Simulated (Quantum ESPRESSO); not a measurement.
# Angle-resolved view of the (100) face of bcc Be (8-atom slab), part 5 of 8

Aim: the bands that angle-resolved photoemission would see on the (100) face of bcc Be (8-atom slab), and the vacuum level.

Quantum ESPRESSO 7.5; DFT, PBEsol, plane waves, ultrasoft GBRV pseudopotentials, scalar-relativistic.

So far. Step 2 (The crystal that the slab is cut from): The run ends at a pressure of -1.94 GPa.

This is not the structure that Be takes at ambient pressure and room temperature (hexagonal, No. 194); it is a model or a phase of other conditions.

### 6. Projected DOS and spectra (continued)

Maxima picked by a test of local sharpness, so broad peaks and shoulders can be missing; peaks within 0.45 eV of a curve's cut are left out. Valence peaks, by row, the first 40 of 43 rows:

```
photon energy (eV)  binding energy (eV)  height (% of the maximum within 13 eV)  main shell  its share (%)
              21.2                10.15                                   34.72       Be 2s          50.19
              21.2                9.404                                   49.57       Be 2p          54.56
              21.2                7.404                                   66.03       Be 2p          64.21
              21.2                6.554                                   67.65       Be 2p           68.7
              21.2                5.354                                   87.25       Be 2p          74.94
              21.2                3.704                                     100       Be 2p          85.09
              21.2                0.254                                    21.1       Be 2p          94.04
                60                10.65                                   50.63       Be 2s          83.95
                60                 10.2                                   52.01       Be 2s          79.72
                60                9.404                                   72.04       Be 2s          76.71
                60                7.454                                   87.03       Be 2s          69.38
                60                6.554                                   84.09       Be 2s          64.66
                60                5.404                                     100       Be 2s           59.1
                60                3.804                                   99.28       Be 2p          58.22
                60                1.854                                   46.44       Be 2p          74.23
                60                0.204                                   17.28       Be 2p          78.33
              1487                10.75                                   76.99       Be 2s          99.27
              1487                10.25                                   74.91       Be 2s             99
              1487                9.454                                   95.64       Be 2s          98.75
              1487                8.704                                   83.05       Be 2s          98.45
              1487                7.454                                     100       Be 2s          98.13
              1487                6.604                                   89.73       Be 2s          97.72
              1487                5.804                                   97.58       Be 2s          97.37
              1487                4.004                                   68.43       Be 2s          94.84
              1487                0.154                                   6.385       Be 2s          86.91
              5415                10.75                                   77.93       Be 2s          99.79
              5415                10.25                                   75.67       Be 2s          99.71
              5415                9.454                                   96.26       Be 2s          99.64
              5415                8.704                                   83.39       Be 2s          99.55
              5415                7.454                                     100       Be 2s          99.46
              5415                6.604                                   89.43       Be 2s          99.34
              5415                5.804                                   96.85       Be 2s          99.23
              5415                4.054                                   66.63       Be 2s          98.49
              5415                0.104                                   5.862       Be 2s          96.13
              9252                10.75                                   78.09       Be 2s          99.88
              9252                10.25                                    75.8       Be 2s          99.83
              9252                9.454                                   96.36       Be 2s          99.79
              9252                8.704                                   83.44       Be 2s          99.74
              9252                7.454                                     100       Be 2s          99.68
              9252                6.604                                   89.38       Be 2s          99.61
```

Sums over each group's atoms; left-over states aren't shared out by site. Site centres, by row:

```
       group  element  shell  occupied states  centre of occupied part (eV)  centre up to the window's top (eV)
     layer 1       Be     2s           0.3961                        -6.157                              -3.166
     layer 1       Be     2p            1.479                        -4.082                              -2.241
     layer 2       Be     2s           0.3677                        -7.434                              -5.521
     layer 2       Be     2p            1.746                        -5.114                              -4.199
     layer 3       Be     2s            0.335                        -7.702                              -4.628
     layer 3       Be     2p            1.635                        -5.381                              -4.131
      middle       Be     2s           0.6692                        -7.702                              -4.893
      middle       Be     2p            3.348                        -5.271                              -4.215
other layers       Be     2s            1.099                        -7.056                              -4.268
other layers       Be     2p             4.86                         -4.89                              -3.459
```

Window up to 1.9 eV. Shell moments, by row:

```
element  shell  occupied states an atom  centre of occupied part (eV)  rms width of occupied part (eV)  centre up to the window's top (eV)  rms width up to the window's top (eV)
     Be     2s                   0.3584                        -7.206                            2.598                              -4.408                                  4.398
     Be     2p                    1.634                        -4.987                            2.602                              -3.639                                  3.384
```

Table of broadened DOS, unweighted empty DOS by E, zero at the Fermi level:

```
E (eV)  broadened DOS, unweighted empty DOS (states/eV/cell)
-0.929                                                1.2e-5
-0.829                                                8.9e-5
-0.729                                                5.3e-4
-0.629                                               0.00264
-0.529                                                0.0109
-0.429                                                0.0374
-0.329                                                 0.108
-0.229                                                 0.264
-0.129                                                 0.552
-0.029                                                 0.995
 0.071                                                  1.57
 0.171                                                  2.22
 0.271                                                  2.83
 0.371                                                  3.34
 0.471                                                  3.69
 0.571                                                  3.86
 0.671                                                  3.87
 0.771                                                  3.74
 0.871                                                  3.52
 0.971                                                  3.22
 1.071                                                  2.83
 1.171                                                  2.39
 1.271                                                  1.96
 1.371                                                  1.62
```

The spectra weight each projected shell by its atomic cross section (Dirac–Hartree–Slater) and angular factor, for unpolarised light with the analyser at 60° from the beam. Broadening, on top of any smearing of the DOS itself: a Gaussian of 0.45 eV and a Lorentzian of 0.1 eV plus 0 times the binding energy (full widths), Fermi edge at 300 K. Each atom is damped by exp[−depth/(λ cos θ)], θ = 45° from the normal, λ from the universal curve. Curves are cut 10 eV under the photon energy, above any shell that the free atom's threshold puts out of reach, or at the lower edge of the window: 11.2 eV at 21.2 eV, 13.6 eV at 60 eV, 13.6 eV at 1486.7 eV, 13.6 eV at 5414.7 eV and 13.6 eV at 9251.7 eV. Dipole terms alone, which is rough above 3 keV; no background, satellites or final-state effects.

Share of each shell in the spectrum's area (%), by photon energy:

```
shell  21.2 eV  60 eV  1486.7 eV  5414.7 eV  9251.7 eV
Be 2s     25.3   57.7       97.1       99.2       99.5
Be 2p     74.7   42.3        2.9        0.8        0.5
```

The DOS rests on a finite mesh, so a small value at the Fermi level is uncertain. At the Fermi level the DOS is 1.04 states/eV a cell, and on the broadened curves Be 2p holds 87 % of the total there.

Wall times in the study that this comes from, which may hold more runs than are used here (PBEsol, Be, 8 atoms, k-mesh 14×14×1, cutoff 544.2 eV), all on 4 MPI ranks of Intel Xeon 6975P-C (Granite Rapids), shared host:

| program | run | wall time |
| --- | --- | --- |
| Quantum ESPRESSO's pw.x | SCF | 13 s |
| Quantum ESPRESSO's projwfc.x | projections | 1.4 s |

Each time is that of one step. Some steps read the files of earlier runs, which need not all be listed here.

[end of part 5 of 8]

[Logs are printed without paths, hosts, clocks, repeated set-up lines and the standing remarks that a program may print on its own settings, such as how far it seeks lower states.]

[Hosts, paths, dates, database ids (printed as entryN), source tags and the programs' standing remarks are cut or masked in the printed files.]

[Maps of the electrostatic potential energy from the unnamed code leave out the sawtooth potential of an applied field or a dipole correction, so their vacuum need not be flat; work functions include it.]
